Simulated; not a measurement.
## Charge state 0 of Pb_Si in Si3N4 (P6_3/m)

Wanted: the geometry of Pb_Si at charge 0 in Si3N4 (P6_3/m), and the states that it brings. We take a cell of 126 host atoms with 1 Si taken out and 1 Pb put in.

Main program and level: unnamed code; plane-wave PAW DFT, PBEsol; relaxation and single points of a defect supercell.

## (1) The starting structure

The cell holds 126 atoms: 53 Si, 72 N and 1 Pb. Its edges and angles: a = 13.206 Å, b = 13.206 Å, c = 8.731 Å, α = 90.0°, β = 90.0°, γ = 120.0°. It derives from Si3N4 (space group P6_3/m). Nearest the centre at fractional (0.353, 0.473, 0.583): Pb44 at 0.00 Å, N62 at 1.73 Å, N113 at 1.74 Å, N71 at 1.74 Å, N67 at 1.74 Å, Si86 at 2.91 Å, Si2 at 2.91 Å, Si56 at 3.00 Å.

The host's dielectric constants go in as inputs: (4.29, 4.29, 4.37) for the electrons alone, (8.29, 8.29, 8.25) with the ions, from a response run on this crystal (DFPT, PBEsol) at that run's own cell.

The cell's shortest repeat is 8.7 Å.

Spin is on, and the cell's moment is fixed at 2 μB.

## (2) Relaxing the atoms, PBEsol

Random displacements of about 0.05 Å break the site symmetry at the start, so that the relaxation can reach a distorted minimum if there is one. Forces are taken at one point at (¼, ¼, ¼). The moment is locked at 2 μB to get this spin state; other moments, where tried, are runs of their own.

The input, q0_M2.relax/input.yaml:

```yaml
crystal:
  lattice:
    - [11.43668588, 6.60297367, 0.0]
    - [-11.43668588, 6.60297367, 0.0]
    - [0.0, 0.0, 8.73076733]
  atoms:
    - { symbol: Si, position: [0.01950046, 0.80655545, 0.25] }
    - { symbol: Si, position: [0.3528338, 0.47322211, 0.25] }
    - { symbol: Si, position: [0.68616713, 0.13988878, 0.25] }
    - { symbol: Si, position: [0.21294502, 0.01950046, 0.08333333] }
    - { symbol: Si, position: [0.54627835, 0.68616713, 0.08333333] }
    - { symbol: Si, position: [0.87961168, 0.3528338, 0.08333333] }
    - { symbol: Si, position: [0.13988878, 0.45372165, 0.08333333] }
    - { symbol: Si, position: [0.47322211, 0.12038832, 0.08333333] }
    - { symbol: Si, position: [0.80655545, 0.78705498, 0.08333333] }
    - { symbol: Si, position: [0.19344455, 0.21294502, 0.25] }
    - { symbol: Si, position: [0.52677789, 0.87961168, 0.25] }
    - { symbol: Si, position: [0.86011122, 0.54627835, 0.25] }
    - { symbol: Si, position: [0.12038832, 0.6471662, 0.25] }
    - { symbol: Si, position: [0.45372165, 0.31383287, 0.25] }
    - { symbol: Si, position: [0.78705498, 0.98049954, 0.25] }
    - { symbol: Si, position: [0.31383287, 0.86011122, 0.08333333] }
    - { symbol: Si, position: [0.6471662, 0.52677789, 0.08333333] }
    - { symbol: Si, position: [0.98049954, 0.19344455, 0.08333333] }
    - { symbol: "N", position: [0.0, 0.66666667, 0.25] }
    - { symbol: "N", position: [0.33333333, 0.33333333, 0.25] }
    - { symbol: "N", position: [0.66666667, 0.0, 0.25] }
    - { symbol: "N", position: [0.0, 0.33333333, 0.08333333] }
    - { symbol: "N", position: [0.33333333, 0.0, 0.08333333] }
    - { symbol: "N", position: [0.66666667, 0.66666667, 0.08333333] }
    - { symbol: "N", position: [0.21345843, 0.45653274, 0.25] }
    - { symbol: "N", position: [0.54679176, 0.12319941, 0.25] }
    - { symbol: "N", position: [0.8801251, 0.78986608, 0.25] }
    - { symbol: "N", position: [0.09025902, 0.8801251, 0.08333333] }
    - { symbol: "N", position: [0.42359235, 0.54679176, 0.08333333] }
    - { symbol: "N", position: [0.75692569, 0.21345843, 0.08333333] }
    - { symbol: "N", position: [0.12319941, 0.57640765, 0.08333333] }
    - { symbol: "N", position: [0.45653274, 0.24307431, 0.08333333] }
    - { symbol: "N", position: [0.78986608, 0.90974098, 0.08333333] }
    - { symbol: "N", position: [0.21013392, 0.09025902, 0.25] }
    - { symbol: "N", position: [0.54346726, 0.75692569, 0.25] }
    - { symbol: "N", position: [0.87680059, 0.42359235, 0.25] }
    - { symbol: "N", position: [0.1198749, 0.21013392, 0.08333333] }
    - { symbol: "N", position: [0.45320824, 0.87680059, 0.08333333] }
    - { symbol: "N", position: [0.78654157, 0.54346726, 0.08333333] }
    - { symbol: "N", position: [0.24307431, 0.78654157, 0.25] }
    - { symbol: "N", position: [0.57640765, 0.45320824, 0.25] }
    - { symbol: "N", position: [0.90974098, 0.1198749, 0.25] }
    - { symbol: Si, position: [0.01950046, 0.80655545, 0.58333333] }
    - { symbol: Pb, position: [0.3528338, 0.47322211, 0.58333333] }
    - { symbol: Si, position: [0.68616713, 0.13988878, 0.58333333] }
    - { symbol: Si, position: [0.21294502, 0.01950046, 0.41666667] }
    - { symbol: Si, position: [0.54627835, 0.68616713, 0.41666667] }
    - { symbol: Si, position: [0.87961168, 0.3528338, 0.41666667] }
    - { symbol: Si, position: [0.13988878, 0.45372165, 0.41666667] }
    - { symbol: Si, position: [0.47322211, 0.12038832, 0.41666667] }
    - { symbol: Si, position: [0.80655545, 0.78705498, 0.41666667] }
    - { symbol: Si, position: [0.19344455, 0.21294502, 0.58333333] }
    - { symbol: Si, position: [0.52677789, 0.87961168, 0.58333333] }
    - { symbol: Si, position: [0.86011122, 0.54627835, 0.58333333] }
    - { symbol: Si, position: [0.12038832, 0.6471662, 0.58333333] }
    - { symbol: Si, position: [0.45372165, 0.31383287, 0.58333333] }
    - { symbol: Si, position: [0.78705498, 0.98049954, 0.58333333] }
    - { symbol: Si, position: [0.31383287, 0.86011122, 0.41666667] }
    - { symbol: Si, position: [0.6471662, 0.52677789, 0.41666667] }
    - { symbol: Si, position: [0.98049954, 0.19344455, 0.41666667] }
    - { symbol: "N", position: [0.0, 0.66666667, 0.58333333] }
    - { symbol: "N", position: [0.33333333, 0.33333333, 0.58333333] }
    - { symbol: "N", position: [0.66666667, 0.0, 0.58333333] }
    - { symbol: "N", position: [0.0, 0.33333333, 0.41666667] }
    - { symbol: "N", position: [0.33333333, 0.0, 0.41666667] }
    - { symbol: "N", position: [0.66666667, 0.66666667, 0.41666667] }
    - { symbol: "N", position: [0.21345843, 0.45653274, 0.58333333] }
    - { symbol: "N", position: [0.54679176, 0.12319941, 0.58333333] }
    - { symbol: "N", position: [0.8801251, 0.78986608, 0.58333333] }
    - { symbol: "N", position: [0.09025902, 0.8801251, 0.41666667] }
    - { symbol: "N", position: [0.42359235, 0.54679176, 0.41666667] }
    - { symbol: "N", position: [0.75692569, 0.21345843, 0.41666667] }
    - { symbol: "N", position: [0.12319941, 0.57640765, 0.41666667] }
    - { symbol: "N", position: [0.45653274, 0.24307431, 0.41666667] }
    - { symbol: "N", position: [0.78986608, 0.90974098, 0.41666667] }
    - { symbol: "N", position: [0.21013392, 0.09025902, 0.58333333] }
    - { symbol: "N", position: [0.54346726, 0.75692569, 0.58333333] }
    - { symbol: "N", position: [0.87680059, 0.42359235, 0.58333333] }
    - { symbol: "N", position: [0.1198749, 0.21013392, 0.41666667] }
    - { symbol: "N", position: [0.45320824, 0.87680059, 0.41666667] }
    - { symbol: "N", position: [0.78654157, 0.54346726, 0.41666667] }
    - { symbol: "N", position: [0.24307431, 0.78654157, 0.58333333] }
    - { symbol: "N", position: [0.57640765, 0.45320824, 0.58333333] }
    - { symbol: "N", position: [0.90974098, 0.1198749, 0.58333333] }
    - { symbol: Si, position: [0.01950046, 0.80655545, 0.91666667] }
    - { symbol: Si, position: [0.3528338, 0.47322211, 0.91666667] }
    - { symbol: Si, position: [0.68616713, 0.13988878, 0.91666667] }
    - { symbol: Si, position: [0.21294502, 0.01950046, 0.75] }
    - { symbol: Si, position: [0.54627835, 0.68616713, 0.75] }
    - { symbol: Si, position: [0.87961168, 0.3528338, 0.75] }
    - { symbol: Si, position: [0.13988878, 0.45372165, 0.75] }
    - { symbol: Si, position: [0.47322211, 0.12038832, 0.75] }
    - { symbol: Si, position: [0.80655545, 0.78705498, 0.75] }
    - { symbol: Si, position: [0.19344455, 0.21294502, 0.91666667] }
    - { symbol: Si, position: [0.52677789, 0.87961168, 0.91666667] }
    - { symbol: Si, position: [0.86011122, 0.54627835, 0.91666667] }
    - { symbol: Si, position: [0.12038832, 0.6471662, 0.91666667] }
    - { symbol: Si, position: [0.45372165, 0.31383287, 0.91666667] }
    - { symbol: Si, position: [0.78705498, 0.98049954, 0.91666667] }
    - { symbol: Si, position: [0.31383287, 0.86011122, 0.75] }
    - { symbol: Si, position: [0.6471662, 0.52677789, 0.75] }
    - { symbol: Si, position: [0.98049954, 0.19344455, 0.75] }
    - { symbol: "N", position: [0.0, 0.66666667, 0.91666667] }
    - { symbol: "N", position: [0.33333333, 0.33333333, 0.91666667] }
    - { symbol: "N", position: [0.66666667, 0.0, 0.91666667] }
    - { symbol: "N", position: [0.0, 0.33333333, 0.75] }
    - { symbol: "N", position: [0.33333333, 0.0, 0.75] }
    - { symbol: "N", position: [0.66666667, 0.66666667, 0.75] }
    - { symbol: "N", position: [0.21345843, 0.45653274, 0.91666667] }
    - { symbol: "N", position: [0.54679176, 0.12319941, 0.91666667] }
    - { symbol: "N", position: [0.8801251, 0.78986608, 0.91666667] }
    - { symbol: "N", position: [0.09025902, 0.8801251, 0.75] }
    - { symbol: "N", position: [0.42359235, 0.54679176, 0.75] }
    - { symbol: "N", position: [0.75692569, 0.21345843, 0.75] }
    - { symbol: "N", position: [0.12319941, 0.57640765, 0.75] }
    - { symbol: "N", position: [0.45653274, 0.24307431, 0.75] }
    - { symbol: "N", position: [0.78986608, 0.90974098, 0.75] }
    - { symbol: "N", position: [0.21013392, 0.09025902, 0.91666667] }
    - { symbol: "N", position: [0.54346726, 0.75692569, 0.91666667] }
    - { symbol: "N", position: [0.87680059, 0.42359235, 0.91666667] }
    - { symbol: "N", position: [0.1198749, 0.21013392, 0.75] }
    - { symbol: "N", position: [0.45320824, 0.87680059, 0.75] }
    - { symbol: "N", position: [0.78654157, 0.54346726, 0.75] }
    - { symbol: "N", position: [0.24307431, 0.78654157, 0.91666667] }
    - { symbol: "N", position: [0.57640765, 0.45320824, 0.91666667] }
    - { symbol: "N", position: [0.90974098, 0.1198749, 0.91666667] }
  host:
    repeats: [1, 1, 3]
    atoms:
      - { symbol: Si, position: [0.01950046, 0.80655545, 0.75] }
      - { symbol: Si, position: [0.3528338, 0.47322211, 0.75] }
      # ... 40 more atoms of the perfect host
basis:
  ecutwfc: 420
  xc_grid: 2
hamiltonian:
  xc: pbesol
  pseudopotentials: { kind: paw, paw: { folder: soft_1 }, xc_functional: pbe }
kpoints:
  mp_grid: { grid: [1, 1, 1], shift: [0.25, 0.25, 0.25] }
magnetization:
  spin_polarized: true
  initial_magnetization: 2
  spin_locking: { lock_magnetization: hard }
scf:
  occupations: { method: fixed }
  max_iter: 100
output:
  forces: true
  charged_corrections:
    epsilon: [4.29, 4.29, 4.37]
    static_epsilon: [8.29, 8.29, 8.25]
    defect_position: [0.352834, 0.473222, 0.583333]
relax:
  f_tol: 0.02
  max_steps: 80
  random_displacement: { amplitude: 0.05, seed: 5517 }
checkpoint:
  write: "../q0_M2.relax.run"
  compress: false
  write_wavefunctions: true
  write_every: 100000
```

On the command line:

```bash
dft run input.yaml --threads 4 --pin off --max-ram 15073MiB --backend cpu --events-out ev --progress --plain --runs-dir out
```

Numbers of over 12 decimals in the logs are rounded to 6 here.

The program printed:

```text
[... repeated set-up lines and file paths are left out, and long positions are rounded to six places ...]
Engine: dft, x86_64-unknown-linux-gnu
Pseudopotentials: kind: paw
Pseudopotential: Si, paw, valence charge 4, recommended cutoff 420 eV (normal), soft_1/Si.paw
Pseudopotential: N, paw, valence charge 5, recommended cutoff 420 eV (normal), soft_1/N.paw
Pseudopotential: Pb, paw, valence charge 14, recommended cutoff 420 eV (normal), soft_1/Pb.paw
Functional definition: PBEsol
  exchange = pbesol_x
  correlation = pbesol_c
Crystal: 126 atoms, lattice volume = 1318.628 Å³
Basis set: ecut = 420 eV, 25805 PW (Γ), exchange–correlation on 180×180×120 points (8 copies of the dense FFT grid, shifted against one another)
Bands: 420, of which v1, the nominal top of the filled ones, is band 293 counted from 1 (292 counted from 0)
Symmetry: 1 space group operations
k-points: 1
Non-local potential: Si, projectors of the file, l = 0: 2, l = 1: 2, l = 2: 1
Non-local potential: N, projectors of the file, l = 0: 2, l = 1: 2, l = 2: 1
Non-local potential: Pb, projectors of the file, l = 0: 2, l = 1: 2, l = 2: 2, l = 3: 1
PAW form: soft (Blöchl's): semilocal exchange-correlation on the pseudo side does not see the compensation charge
PAW frozen core: Si, regenerated for the run's functional, and the local potential with it (the file was generated under x = pbe(κ = 0.804, μ = 0.219515), c = pbe(β = 0.066725))
PAW frozen core: N, regenerated for the run's functional, and the local potential with it (the file was generated under x = pbe(κ = 0.804, μ = 0.219515), c = pbe(β = 0.066725))
PAW frozen core: Pb, regenerated for the run's functional, and the local potential with it (the file was generated under x = pbe(κ = 0.804, μ = 0.219515), c = pbe(β = 0.066725))
PAW one-centre angular grid: Si, 110 points (default); XC on 64 Gauss nodes
PAW one-centre angular grid: N, 110 points (default); XC on 64 Gauss nodes
PAW one-centre angular grid: Pb, 590 points (default); XC on 64 Gauss nodes
Initial density: superposition of atomic densities (chi_scale 0.1, normalization cell, long waves kept (reshape's long-wave potential 0.18 eV rms))
Starting moments: Σ|m| = 2 μB on 126 of 126 sites
Initial wavefunctions: pseudopotential atomic-orbital guess
Functional: x = pbesol(κ = 0.804, μ = 0.123457), c = pbesol(β = 0.046)
SCF iter   1: F=—  HF=-72172.639539 eV  |F-HF|=—  |Δ(HF+E_count)|=         —  Δρ=7.46e-2 (↑7.46e-2 ↓7.45e-2)  dr2=3.08e2  dr2_m=1.44e-1  M=2.000 μB ∫|m|=2.004 μB  β_m=0.30  ethr=3.10e-3  ⟨swp⟩=7.0  Hψ=3482  notcnv=0  defer=240
preconditioner: auto → Resta (q_TF=auto, 2.383 Å⁻¹)  ε∞=3.6  [insulator: Δε(μ)=0.050 eV  Ē_g=15.495 eV  n_scr=282 (ndim 8)  ℏωp=24.8 eV  f_vac=0.010  ε∞_Penn≈3.6]
spin=Collinear: Resta preconditioning applied to the charge; magnetization (m = ρ↑ − ρ↓) channel mixes plain (no charge-response kernel on spin).
SCF iter   2: F=—  HF=-72098.253177 eV  |F-HF|=—  |Δ(HF+E_count)|=    7.44e1  Δρ=3.83e-2 (↑3.77e-2 ↓3.83e-2)  dr2=7.73e1  dr2_m=8.63e-2  M=2.000 μB ∫|m|=2.009 μB  β_m=0.44  ethr=3.10e-3  ⟨swp⟩=4.0  Hψ=1862  notcnv=0  defer=245
SCF iter   3: F=—  HF=-72077.182831 eV  |F-HF|=—  |Δ(HF+E_count)|=    2.11e1  Δρ=1.61e-2 (↑1.45e-2 ↓1.61e-2)  dr2=8.86e0  dr2_m=1.05e-1  M=2.000 μB ∫|m|=2.197 μB  β_m=0.55  ethr=3.10e-3  ⟨swp⟩=5.0  Hψ=1346  notcnv=0  defer=248
SCF iter   4: F=—  HF=-72076.119354 eV  |F-HF|=—  |Δ(HF+E_count)|=    1.06e0  Δρ=9.71e-3 (↑6.94e-3 ↓9.71e-3)  dr2=3.84e0  dr2_m=9.73e-2  M=2.000 μB ∫|m|=2.055 μB  β_m=0.58  ethr=1.51e-3  ⟨swp⟩=4.0  Hψ=1334  notcnv=0  defer=249
SCF iter   5: F=—  HF=-72075.794906 eV  |F-HF|=—  |Δ(HF+E_count)|=   3.24e-1  Δρ=4.34e-3 (↑2.00e-3 ↓4.34e-3)  dr2=8.65e-1  dr2_m=4.22e-2  M=2.000 μB ∫|m|=2.052 μB  β_m=0.54  ethr=6.55e-4  ⟨swp⟩=5.5  Hψ=1317  notcnv=0  defer=250
[...]
relax step   6: F+E_penalty+E_count = -72090.02468412 eV  Δ(F+E_penalty+E_count) = -1.879e-2 eV  max|allowed force component| = 5.617e-2 eV/Å  Δτ_max = 0.0236 Å  (11 SCF iters, dr2 threshold 4.96e-6 eV, accepted)
[...]
relax step   8: F+E_penalty+E_count = -72090.02640142 eV  Δ(F+E_penalty+E_count) = -3.075e-4 eV  max|allowed force component| = 1.771e-2 eV/Å  Δτ_max = 0.0028 Å  (9 SCF iters, accepted)
NSCF: frozen V_eff on 1 k-points
[...]
SCF converged after 9 iterations
Stability checked in part: among states of this total moment the steps that led to this state did not find it unstable. No probe was made; neither looks for a lower state of another moment (fixed_total_moment; see scf.lower_state_search)
Magnetization: 2.0000 μB (294.0000 up, 292.0000 down)
Absolute magnetization: 2.0959 μB (∫|ρ↑−ρ↓|, with the PAW one-centre terms)
Spin contamination: 0.0025 ħ² per cell (⟨S²⟩ above its minimum at these occupations)
Per-site moments (μB) at R_I (Å): [(2.8974584470794917e-5, 0.710745), (0.000337941, 0.685955), (0.000125632, 0.708614), [... 123 left out ...]
Free energy (F): -72090.026401 eV
Harris-Foulkes:  -72090.026401 eV  (|F-HF|=6.10e-9)
Internal energy: -72090.026401 eV  (E = F + TS)
E sigma→0 (E₀):  -72090.026401 eV
Fermi energy:    9.456284 (↑ 10.765981, ↓ 8.107342) eV
--- Per-component energies (eV) ---
  E_band       = 508.923178
  E_kinetic    = 12232.639912
  E_local      = -19412.179121  (includes V_loc(G=0)·N_el)
  E_nonlocal   = 3970.582988
  E_hartree    = 6912.823893
  E_xc         = -7529.699418
  E_vxc        = -8231.484592  (∫ρ·V_xc dr)
  E_paw        = -45547.376876  (= ΣΔE_a)
  E_vpaw       = -1876.348391  (= ΣTr[D̂ρ^β])
  E_aug_tail   = 0.064849  (compensation charges beyond the density's cutoff)
  E_ewald      = -22720.640630
  E_core_change = 3.758002  (= ΣΔE_core)
  E_smearing   = -0.000000  (= −TS)
  E_closure    = 0.000000  (closes the sum)
  Σ components = -72090.026401   (vs F -72090.026401, Δ=0.00e0)
--- Forces (eV/Å), atoms counted from 1 ---
  atom   1  Si     0.00024687    -0.00107671     0.00117051
  atom   2  Si    -0.00081357    -0.00738335    -0.00022424
  [... 41 atoms left out ...]
  atom  44  Pb     0.00264018    -0.00724516     0.00230501
  [... 2 atoms left out ...]
  atom  47  Si    -0.00009739     0.00054499     0.00096425
  [... 4 atoms left out ...]
  atom  52  Si    -0.00177400    -0.00362278    -0.00092125
  [... 3 atoms left out ...]
  atom  56  Si     0.00426368     0.00573550    -0.00047051
  [... 5 atoms left out ...]
  atom  62  N     -0.01770848     0.00348100     0.00183625
  [... 4 atoms left out ...]
  atom  67  N     -0.00459032    -0.00199676     0.00167244
  [... 3 atoms left out ...]
  atom  71  N      0.00252540     0.01070192     0.00031626
  [... 14 atoms left out ...]
  atom  86  Si     0.00061670    -0.00461030     0.00040837
  [... 26 atoms left out ...]
  atom 113  N      0.00079674     0.00535258    -0.00417999
  [... 13 atoms left out ...]
  max |Σ_I F_I| component: 2.20e-5 eV/Å
--- Band table (eV) ---
  k-point 0 ↑: bands = ["-9.7352", "-9.5952", "-9.5032", "-9.1018", [... 412 left out ...] "17.3258", "17.3685", "17.3944", "17.4204"]
  k-point 0 ↓: bands = ["-9.7230", "-9.5850", "-9.4772", "-9.0877", [... 412 left out ...] "17.3393", "17.3779", "17.4060", "17.4290"]
--- Relaxed structure (8 steps of the walk, 8 accepted, 0 SCFs on fresh bases) ---
  F+E_penalty+E_count = -72090.02640142 eV   max|allowed force component| = 1.771e-2 eV/Å
  atoms:
    - { symbol: Si, position: [0.019410, 0.805818, 0.248242] }
    - { symbol: Si, position: [0.353020, 0.476631, 0.245366] }
    [... 41 atoms left out ...]
    - { symbol: Pb, position: [0.357155, 0.477369, 0.583922] }
    [... 2 atoms left out ...]
    - { symbol: Si, position: [0.558094, 0.696332, 0.409896] }
    [... 4 atoms left out ...]
    - { symbol: Si, position: [0.185697, 0.199308, 0.583447] }
    [... 3 atoms left out ...]
    - { symbol: Si, position: [0.458980, 0.307848, 0.583425] }
    [... 5 atoms left out ...]
    - { symbol: N, position: [0.328480, 0.301509, 0.582945] }
    [... 4 atoms left out ...]
    - { symbol: N, position: [0.181176, 0.445837, 0.583298] }
    [... 3 atoms left out ...]
    - { symbol: N, position: [0.446490, 0.560888, 0.379773] }
    [... 14 atoms left out ...]
    - { symbol: Si, position: [0.353006, 0.476640, 0.921523] }
    [... 26 atoms left out ...]
    - { symbol: N, position: [0.447219, 0.560962, 0.787786] }
    [... 13 atoms left out ...]
```

Elapsed: 6.7 min, on 4 threads of Intel Xeon Platinum 8559C (Emerald Rapids), shared host; peak memory 5.7 GiB.

The steps of the relaxation:

```
step  energy less that of the first step (eV)  largest force component (eV/Å)
   1                                   0.0000                         17.4969
   2                                  -9.5954                          6.3453
   3                                 -13.9354                          1.5637
   4                                 -14.1277                          0.8484
   5                                 -14.2661                          0.2444
   6                                 -14.2849                          0.0562
   7                                 -14.2863                          0.0302
   8                                 -14.2866                          0.0177
```

The atoms that moved most (Å, from the sites as typed, ahead of the random displacement, the mean shift of all atoms taken out):

```
atom      dx      dy      dz  length
N113   0.110   0.251   0.329   0.428
 N71   0.102   0.246  -0.323   0.419
 N62   0.310  -0.241  -0.004   0.392
 N67  -0.245  -0.282  -0.001   0.374
 N76   0.022  -0.200   0.001   0.201
N119   0.002   0.159   0.036   0.163
Si89   0.020   0.149   0.060   0.162
Si47   0.020   0.147  -0.060   0.160
```

The largest force component ends at 0.0177 eV/Å, within the tolerance of 0.02 eV/Å. The energy fell by 14.29 eV, counted from the randomly displaced start.

Neighbours of Pb44 at the end:

```
atom  distance (Å)
 N71         2.118
N113         2.119
 N67         2.146
 N62         2.158
Si86         2.948
 Si2         2.956
 N83         3.036
Si56         3.135
Si89         3.167
Si47         3.168
```

[end of part 1 of 2]

[Logs are printed without paths, hosts, clocks, repeated set-up lines and the standing remarks that a program may print on its own settings, such as how far it seeks lower states.]

[Hosts, paths, dates, database ids (printed as entryN), source tags and the programs' standing remarks are cut or masked in the printed files.]

[A defect's name tells the site on which it was built; relaxed atoms can leave that site.]

[For some hosts the program warned that the k-mesh of the response run may be too coarse for force constants and the static dielectric constant; such warnings are not shown here.]
